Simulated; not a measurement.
# H_i (8-fold void) in Be2C (Fm-3m), charge −1

How does the lattice of Be2C (Fm-3m) respond to H_i (8-fold void) at charge −1, and which states lie at the filling edge? The model is a cell of 81 host atoms with 1 H put in.

Main program and level: unnamed code; plane-wave PAW DFT, PBE; relaxation and single points of a defect supercell at fixed charge in a uniform background.

### 1. The starting structure

The cell holds 82 atoms: 54 Be, 27 C and 1 H. Cell: a = 9.182 Å, b = 9.182 Å, c = 9.182 Å, α = 60.0°, β = 60.0°, γ = 60.0°. It derives from Be2C (space group Fm-3m). Nearest the centre at fractional (0.167, 0.833, 0.833): H82 at 0.00 Å, Be22 at 1.87 Å, Be16 at 1.87 Å, Be26 at 1.87 Å, Be53 at 1.87 Å, Be20 at 1.87 Å, Be79 at 1.87 Å, Be25 at 1.87 Å. The cell carries charge −1.

Structure file:

```xyz
82
Lattice="0.0000 6.4926 6.4926 6.4926 0.0000 6.4926 6.4926 6.4926 0.0000" Properties=species:S:1:pos:R:3 pbc="T T T"
Be    3.2463    3.2463    3.2463
Be    1.0821    1.0821    1.0821
C     0.0000    0.0000    0.0000
Be    5.4105    5.4105    3.2463
Be    3.2463    3.2463    1.0821
C     2.1642    2.1642    0.0000
Be    7.5747    7.5747    3.2463
Be    5.4105    5.4105    1.0821
C     4.3284    4.3284    0.0000
Be    5.4105    3.2463    5.4105
Be    3.2463    1.0821    3.2463
C     2.1642    0.0000    2.1642
Be    7.5747    5.4105    5.4105
Be    5.4105    3.2463    3.2463
C     4.3284    2.1642    2.1642
Be    9.7389    7.5747    5.4105
Be    7.5747    5.4105    3.2463
C     6.4926    4.3284    2.1642
Be    7.5747    3.2463    7.5747
Be    5.4105    1.0821    5.4105
C     4.3284    0.0000    4.3284
Be    9.7389    5.4105    7.5747
Be    7.5747    3.2463    5.4105
C     6.4926    2.1642    4.3284
Be   11.9031    7.5747    7.5747
Be    9.7389    5.4105    5.4105
C     8.6568    4.3284    4.3284
Be    3.2463    5.4105    5.4105
Be    1.0821    3.2463    3.2463
C     0.0000    2.1642    2.1642
Be    5.4105    7.5747    5.4105
Be    3.2463    5.4105    3.2463
C     2.1642    4.3284    2.1642
Be    7.5747    9.7389    5.4105
Be    5.4105    7.5747    3.2463
C     4.3284    6.4926    2.1642
Be    5.4105    5.4105    7.5747
Be    3.2463    3.2463    5.4105
C     2.1642    2.1642    4.3284
Be    7.5747    7.5747    7.5747
Be    5.4105    5.4105    5.4105
C     4.3284    4.3284    4.3284
Be    9.7389    9.7389    7.5747
Be    7.5747    7.5747    5.4105
C     6.4926    6.4926    4.3284
Be    7.5747    5.4105    9.7389
Be    5.4105    3.2463    7.5747
C     4.3284    2.1642    6.4926
Be    9.7389    7.5747    9.7389
Be    7.5747    5.4105    7.5747
C     6.4926    4.3284    6.4926
Be   11.9031    9.7389    9.7389
Be    9.7389    7.5747    7.5747
C     8.6568    6.4926    6.4926
Be    3.2463    7.5747    7.5747
Be    1.0821    5.4105    5.4105
C     0.0000    4.3284    4.3284
Be    5.4105    9.7389    7.5747
Be    3.2463    7.5747    5.4105
C     2.1642    6.4926    4.3284
Be    7.5747   11.9031    7.5747
Be    5.4105    9.7389    5.4105
C     4.3284    8.6568    4.3284
Be    5.4105    7.5747    9.7389
Be    3.2463    5.4105    7.5747
C     2.1642    4.3284    6.4926
Be    7.5747    9.7389    9.7389
Be    5.4105    7.5747    7.5747
C     4.3284    6.4926    6.4926
Be    9.7389   11.9031    9.7389
Be    7.5747    9.7389    7.5747
C     6.4926    8.6568    6.4926
Be    7.5747    7.5747   11.9031
Be    5.4105    5.4105    9.7389
C     4.3284    4.3284    8.6568
Be    9.7389    9.7389   11.9031
Be    7.5747    7.5747    9.7389
C     6.4926    6.4926    8.6568
Be   11.9031   11.9031   11.9031
Be    9.7389    9.7389    9.7389
C     8.6568    8.6568    8.6568
H    10.8210    6.4926    6.4926
```

Known beforehand: the electronic dielectric constant, 6.98, and the static one, 14.93, computed on the host (DFPT, PBE).

The cell's shortest repeat is 9.2 Å.

### 2. Relaxation, PBE

The atoms start from small random displacements, which break the site symmetry. Forces are taken at the zone centre alone. The cell holds 1 electron more than the neutral one, with a uniform background that keeps it neutral on the whole.

Contents of qm1.relax/input.yaml:

```yaml
crystal:
  lattice:
    - [0.0, 2.16419706, 2.16419706]
    - [2.16419706, 0.0, 2.16419706]
    - [2.16419706, 2.16419706, 0.0]
  atoms:
    - { symbol: Be, position: [0.75, 0.75, 0.75] }
    - { symbol: Be, position: [0.25, 0.25, 0.25] }
    - { symbol: C, position: [0.0, 0.0, 0.0] }
  supercell: [3, 3, 3]
  defects:
    - { interstitial: { symbol: H, position: [0.166667, 0.833333, 0.833333] } }
total_charge: -1
basis:
  ecutwfc: 420
  xc_grid: 2
hamiltonian:
  xc: pbe
kpoints:
  mp_grid: { grid: [1, 1, 1] }
scf:
  occupations: { method: fixed }
  max_iter: 60
output:
  forces: true
  charged_corrections: { epsilon: 6.98, static_epsilon: 14.93 }
relax:
  f_tol: 0.02
  max_steps: 80
  random_displacement: { seed: 8766 }
checkpoint:
  write: "../qm1.relax.run"
  compress: false
  write_wavefunctions: true
  write_every: 100000
```

The run is started by

```bash
$ dft run input.yaml --threads 2 --pin off --max-ram 3768MiB --backend cpu --events-out ev --progress --plain --runs-dir out
```

Numbers of over 12 decimals in the logs are rounded to 6 here.

Log:

```text
[... repeated set-up lines and file paths are left out, and long positions are rounded to six places ...]
Engine: dft, aarch64-unknown-linux-gnu
Pseudopotentials: kind: paw
Pseudopotential: Be, paw, valence charge 2, recommended cutoff 420 eV (normal), Be.paw
Pseudopotential: C, paw, valence charge 4, recommended cutoff 420 eV (normal), C.paw
Pseudopotential: H, paw, valence charge 1, recommended cutoff 420 eV (normal), H.paw
Functional definition: PBE
  parameter kappa = 0.804
  parameter beta = 0.066725
  exchange = pbe_x(kappa = kappa, mu = beta*pi^2/3)
  correlation = pbe_c(beta = beta)
Crystal: 82 atoms, lattice volume = 547.374 Å³
Basis set: ecut = 420 eV, 10777 PW (Γ), exchange–correlation on 128×128×128 points (8 copies of the dense FFT grid, shifted against one another)
Bands: 191, of which v1, the nominal top of the filled ones, is band 109 counted from 1 (108 counted from 0)
Symmetry: 1 space group operations
k-points: 1
Non-local potential: Be, projectors of the file, l = 0: 2, l = 1: 2, l = 2: 1
Non-local potential: C, projectors of the file, l = 0: 2, l = 1: 2, l = 2: 1
Non-local potential: H, projectors of the file, l = 0: 2, l = 1: 1
PAW form: soft (Blöchl's): semilocal exchange-correlation on the pseudo side does not see the compensation charge
PAW one-centre angular grid: Be, 110 points (default); XC on 64 Gauss nodes
PAW one-centre angular grid: C, 110 points (default); XC on 64 Gauss nodes
PAW one-centre angular grid: H, 110 points (default); XC on 64 Gauss nodes
Initial density: superposition of atomic densities (neutral atoms scaled as one to the charged cell's electrons: chi_scale 0, normalization atom), corrected by the library's trained network
Initial wavefunctions: pseudopotential atomic-orbital guess
Functional: x = pbe(κ = 0.804, μ = 0.219515), c = pbe(β = 0.066725)
SCF iter   1: F=—  HF=-11792.085510 eV  |F-HF|=—  |Δ(HF+E_count)|=         —  Δρ=1.51e-2  dr2=2.66e0  ethr=1.77e-3  ⟨swp⟩=6.0  Hψ=824  notcnv=0  defer=80
preconditioner: auto → Resta (q_TF=auto, 2.340 Å⁻¹)  ε∞=3.9  [insulator: Δε(μ)=2.082 eV  Ē_g=13.764 eV  n_scr=112 (ndim 8)  ℏωp=23.4 eV  f_vac=0.000  ε∞_Penn≈3.9]
SCF iter   2: F=—  HF=-11791.430951 eV  |F-HF|=—  |Δ(HF+E_count)|=   6.55e-1  Δρ=5.24e-3  dr2=2.47e-1  ethr=1.22e-3  ⟨swp⟩=2.0  Hψ=205  notcnv=0  defer=80
SCF iter   3: F=—  HF=-11791.357982 eV  |F-HF|=—  |Δ(HF+E_count)|=   7.30e-2  Δρ=1.39e-3  dr2=1.23e-2  ethr=1.13e-4  ⟨swp⟩=2.0  Hψ=283  notcnv=0  defer=80
SCF iter   4: F=—  HF=-11791.355843 eV  |F-HF|=—  |Δ(HF+E_count)|=   2.14e-3  Δρ=4.09e-4  dr2=9.12e-4  ethr=5.64e-6  ⟨swp⟩=2.0  Hψ=224  notcnv=0  defer=80
SCF iter   5: F=—  HF=-11791.356143 eV  |F-HF|=—  |Δ(HF+E_count)|=   3.00e-4  Δρ=1.05e-4  dr2=5.89e-5  ethr=4.18e-7  ⟨swp⟩=3.0  Hψ=197  notcnv=0  defer=80
SCF iter   6: F=-11791.356150 eV  HF=-11791.356153 eV  |F-HF|=2.30e-6  |Δ(HF+E_count)|=   1.02e-5  Δρ=2.53e-5  dr2=5.21e-6  ethr=4.59e-9  ⟨swp⟩=5.0  Hψ=498  notcnv=0
SCF 1 converged in 6 iterations: F = -11791.356150 eV  dr2 = 5.21e-6
  greatest PAW one-centre occupation: 0.624 electrons in one spin orbital (limit 2), on the C atom at site 53 (counted from 0), in its partial waves of l = 0
relax step   1: F+E_penalty+E_count = -11791.35615044 eV  Δ(F+E_penalty+E_count) = +0.000e0 eV  max|allowed force component| = 2.699e0 eV/Å  Δτ_max = 0.0000 Å  (6 SCF iters, dr2 threshold 1.00e-5 eV, accepted)
[... the SCF cycles and remarks between the steps are left out from here to the last step ...]
relax step   2: F+E_penalty+E_count = -11794.45820655 eV  Δ(F+E_penalty+E_count) = -3.102e0 eV  max|allowed force component| = 1.149e0 eV/Å  Δτ_max = 0.0804 Å  (5 SCF iters, dr2 threshold 1.00e-4 eV, accepted)
relax step   3: F+E_penalty+E_count = -11795.73929128 eV  Δ(F+E_penalty+E_count) = -1.281e0 eV  max|allowed force component| = 1.026e-1 eV/Å  Δτ_max = 0.0794 Å  (5 SCF iters, dr2 threshold 8.25e-5 eV, accepted)
relax step   4: F+E_penalty+E_count = -11795.74713285 eV  Δ(F+E_penalty+E_count) = -7.842e-3 eV  max|allowed force component| = 1.032e-2 eV/Å  Δτ_max = 0.0238 Å  (5 SCF iters, dr2 threshold 6.58e-7 eV, accepted)
iter 1 solved again at ethr=5.09e-11 eV; its pass at ethr=3.10e-3 eV (dr2=1.11e-7 eV) is discarded
SCF iter   1: F=—  HF=-11795.747158 eV  |F-HF|=—  |Δ(HF+E_count)|=         —  Δρ=4.82e-6  dr2=1.13e-7  ethr=5.09e-11  ⟨swp⟩=1.0  Hψ=444  notcnv=0  defer=77
SCF iter   2: F=-11795.747133 eV  HF=-11795.747133 eV  |F-HF|=2.68e-9  |Δ(HF+E_count)|=   2.53e-5  Δρ=2.70e-6  dr2=3.46e-8  ethr=4.59e-11  ⟨swp⟩=2.0  Hψ=518  notcnv=0
SCF 5 converged in 2 iterations: F = -11795.747133 eV  dr2 = 3.46e-8
relax step   5: F+E_penalty+E_count = -11795.74713286 eV  Δ(F+E_penalty+E_count) = -8.775e-9 eV  max|allowed force component| = 1.032e-2 eV/Å  Δτ_max = 0.0000 Å  (2 SCF iters, accepted)
NSCF: frozen V_eff on 1 k-points
the band table was solved once a step of the walk had ended and its energy, with any forces and stress, was formed, with the checks that follow a solve (1130 applications of the Hamiltonian). They found nothing against the state; [...]
SCF converged after 2 iterations
Free energy (F): -11795.747133 eV
Harris-Foulkes:  -11795.747133 eV  (|F-HF|=2.68e-9)
Internal energy: -11795.747133 eV  (E = F + TS)
E sigma→0 (E₀):  -11795.747133 eV
Fermi energy:    9.734741 eV
--- Per-component energies (eV) ---
  E_band       = 725.495828
  E_kinetic    = 3730.131466
  E_local      = -2383.115713  (includes V_loc(G=0)·N_el)
  E_nonlocal   = 947.071700
  E_hartree    = 757.974080
  E_xc         = -2435.072691
  E_vxc        = -2824.172074  (∫ρ·V_xc dr)
  E_paw        = -5899.294853  (= ΣΔE_a)
  E_vpaw       = -260.366559  (= ΣTr[D̂ρ^β])
  E_aug_tail   = -0.001124  (compensation charges beyond the density's cutoff)
  E_ewald      = -6513.440000
  E_smearing   = -0.000000  (= −TS)
  E_closure    = -0.000000  (closes the sum)
  E_deformation_potential = -19.681155  (in the stress; not in F)
  Σ components = -11795.747133   (vs F -11795.747133, Δ=0.00e0)
--- Forces (eV/Å), atoms counted from 1 ---
  atom   1  Be     0.00173409    -0.00094606    -0.00179497
  atom   2  Be    -0.00173097    -0.00497515    -0.00224239
  [... 5 atoms left out ...]
  atom   8  Be    -0.00683051     0.01032307    -0.00806012
  [... 7 atoms left out ...]
  atom  16  Be     0.00658188    -0.00559589     0.00419769
  [... 3 atoms left out ...]
  atom  20  Be    -0.00605957    -0.00520564     0.00454692
  [... 1 atom left out ...]
  atom  22  Be     0.00760693     0.01000194    -0.00818757
  [... 2 atoms left out ...]
  atom  25  Be    -0.00682206    -0.00569718    -0.00671825
  atom  26  Be     0.00547151     0.00928327     0.00849210
  [... 26 atoms left out ...]
  atom  53  Be     0.00891008    -0.00640196    -0.00788024
  atom  54  C      0.00234644    -0.00035802     0.00060467
  [... 24 atoms left out ...]
  atom  79  Be    -0.00306499     0.00943322     0.00502340
  [... 2 atoms left out ...]
  atom  82  H     -0.00188651    -0.00168093     0.00200838
  max |Σ_I F_I| component: 3.97e-5 eV/Å
--- Charged-cell corrections in eV (Makov–Payne, q = -1.000 e, ε = 14.930) ---
  F (periodic)     = -11795.747133  (uncorrected; the corrections below are reported, never added to it)
  E_corr1          = +0.170271  (monopole, q²α_M/2εL)
  F Makov-Payne    = -11795.576862  (F + E_corr1; no measured alignment; for a localised charge, not one spread in a band: unchecked)
  no potential alignment in this run, which stands beside a crystal: run the host's input off dft write-host-input, and read the two finished runs by dft place-levels (neither reads a slab, a wire or a sheet, whose cell leaves a vacuum)
--- Band table (eV) ---
  k-point 0: bands = ["-5.4150", "-3.8918", "-3.7087", "-3.7086", [... 183 left out ...] "19.9897", "19.9897", "20.0679", "20.0682"]
--- Relaxed structure (5 steps of the walk, 5 accepted, 0 SCFs on fresh bases) ---
  F+E_penalty+E_count = -11795.74713286 eV   max|allowed force component| = 1.032e-2 eV/Å
  atoms:
    - { symbol: Be, position: [0.250296, 0.249511, 0.249019] }
    - { symbol: Be, position: [0.082737, 0.083334, 0.082916] }
    [... 5 atoms left out ...]
    - { symbol: Be, position: [0.085394, 0.076873, 0.751388] }
    [... 7 atoms left out ...]
    - { symbol: Be, position: [0.247825, 0.589699, 0.913783] }
    [... 3 atoms left out ...]
    - { symbol: Be, position: [0.085479, 0.751961, 0.076184] }
    [... 1 atom left out ...]
    - { symbol: Be, position: [0.247834, 0.914317, 0.589080] }
    [... 2 atoms left out ...]
    - { symbol: Be, position: [0.247797, 0.914279, 0.913801] }
    - { symbol: Be, position: [0.085381, 0.751905, 0.751445] }
    [... 26 atoms left out ...]
    - { symbol: Be, position: [0.410369, 0.751875, 0.751407] }
    - { symbol: C, position: [0.337336, 0.662430, 0.661999] }
    [... 24 atoms left out ...]
    - { symbol: Be, position: [0.923186, 0.914281, 0.913777] }
    [... 2 atoms left out ...]
    - { symbol: H, position: [0.166604, 0.832991, 0.832873] }
```

Run time: 21 s. Hardware: 2 threads of Arm Neoverse V2, shared host; peak memory 0.68 GiB; 41 s of CPU time.

Step by step:

| step | energy less that of the first step (eV) | largest force component (eV/Å) |
| --- | --- | --- |
| 1 | 0.0000 | 2.6993 |
| 2 | -3.1021 | 1.1487 |
| 3 | -4.3831 | 0.1026 |
| 4 | -4.3910 | 0.0103 |
| 5 | -4.3910 | 0.0103 |

The atoms that moved most (Å, from the sites as typed, ahead of the random displacement, the mean shift of all atoms taken out):

| atom | dx | dy | dz | length |
| --- | --- | --- | --- | --- |
| C48 | 0.000 | 0.053 | 0.000 | 0.053 |
| C21 | 0.000 | 0.000 | -0.052 | 0.052 |
| C3 | 0.052 | 0.000 | 0.000 | 0.052 |
| C54 | -0.052 | 0.000 | 0.000 | 0.052 |
| C9 | 0.000 | -0.052 | 0.000 | 0.052 |
| C36 | 0.000 | 0.000 | 0.052 | 0.052 |
| Be16 | 0.028 | -0.028 | 0.029 | 0.049 |
| Be25 | -0.028 | -0.028 | -0.028 | 0.049 |

The largest force component ends at 0.0103 eV/Å, within the tolerance of 0.02 eV/Å. The energy fell by 4.39 eV, counted from the randomly displaced start.

Neighbours of H82 at the end:

| atom | distance (Å) |
| --- | --- |
| Be16 | 1.824 |
| Be20 | 1.824 |
| Be25 | 1.825 |
| Be79 | 1.825 |
| Be26 | 1.827 |
| Be53 | 1.828 |
| Be22 | 1.828 |
| Be8 | 1.828 |

[end of part 1 of 2]

[Logs are printed without paths, hosts, clocks, repeated set-up lines and the standing remarks that a program may print on its own settings, such as how far it seeks lower states.]

[Hosts, paths, dates, database ids (printed as entryN), source tags and the programs' standing remarks are cut or masked in the printed files.]

[A defect's name tells the site on which it was built; relaxed atoms can leave that site.]

[For some hosts the program warned that the k-mesh of the response run may be too coarse for force constants and the static dielectric constant; such warnings are not shown here.]
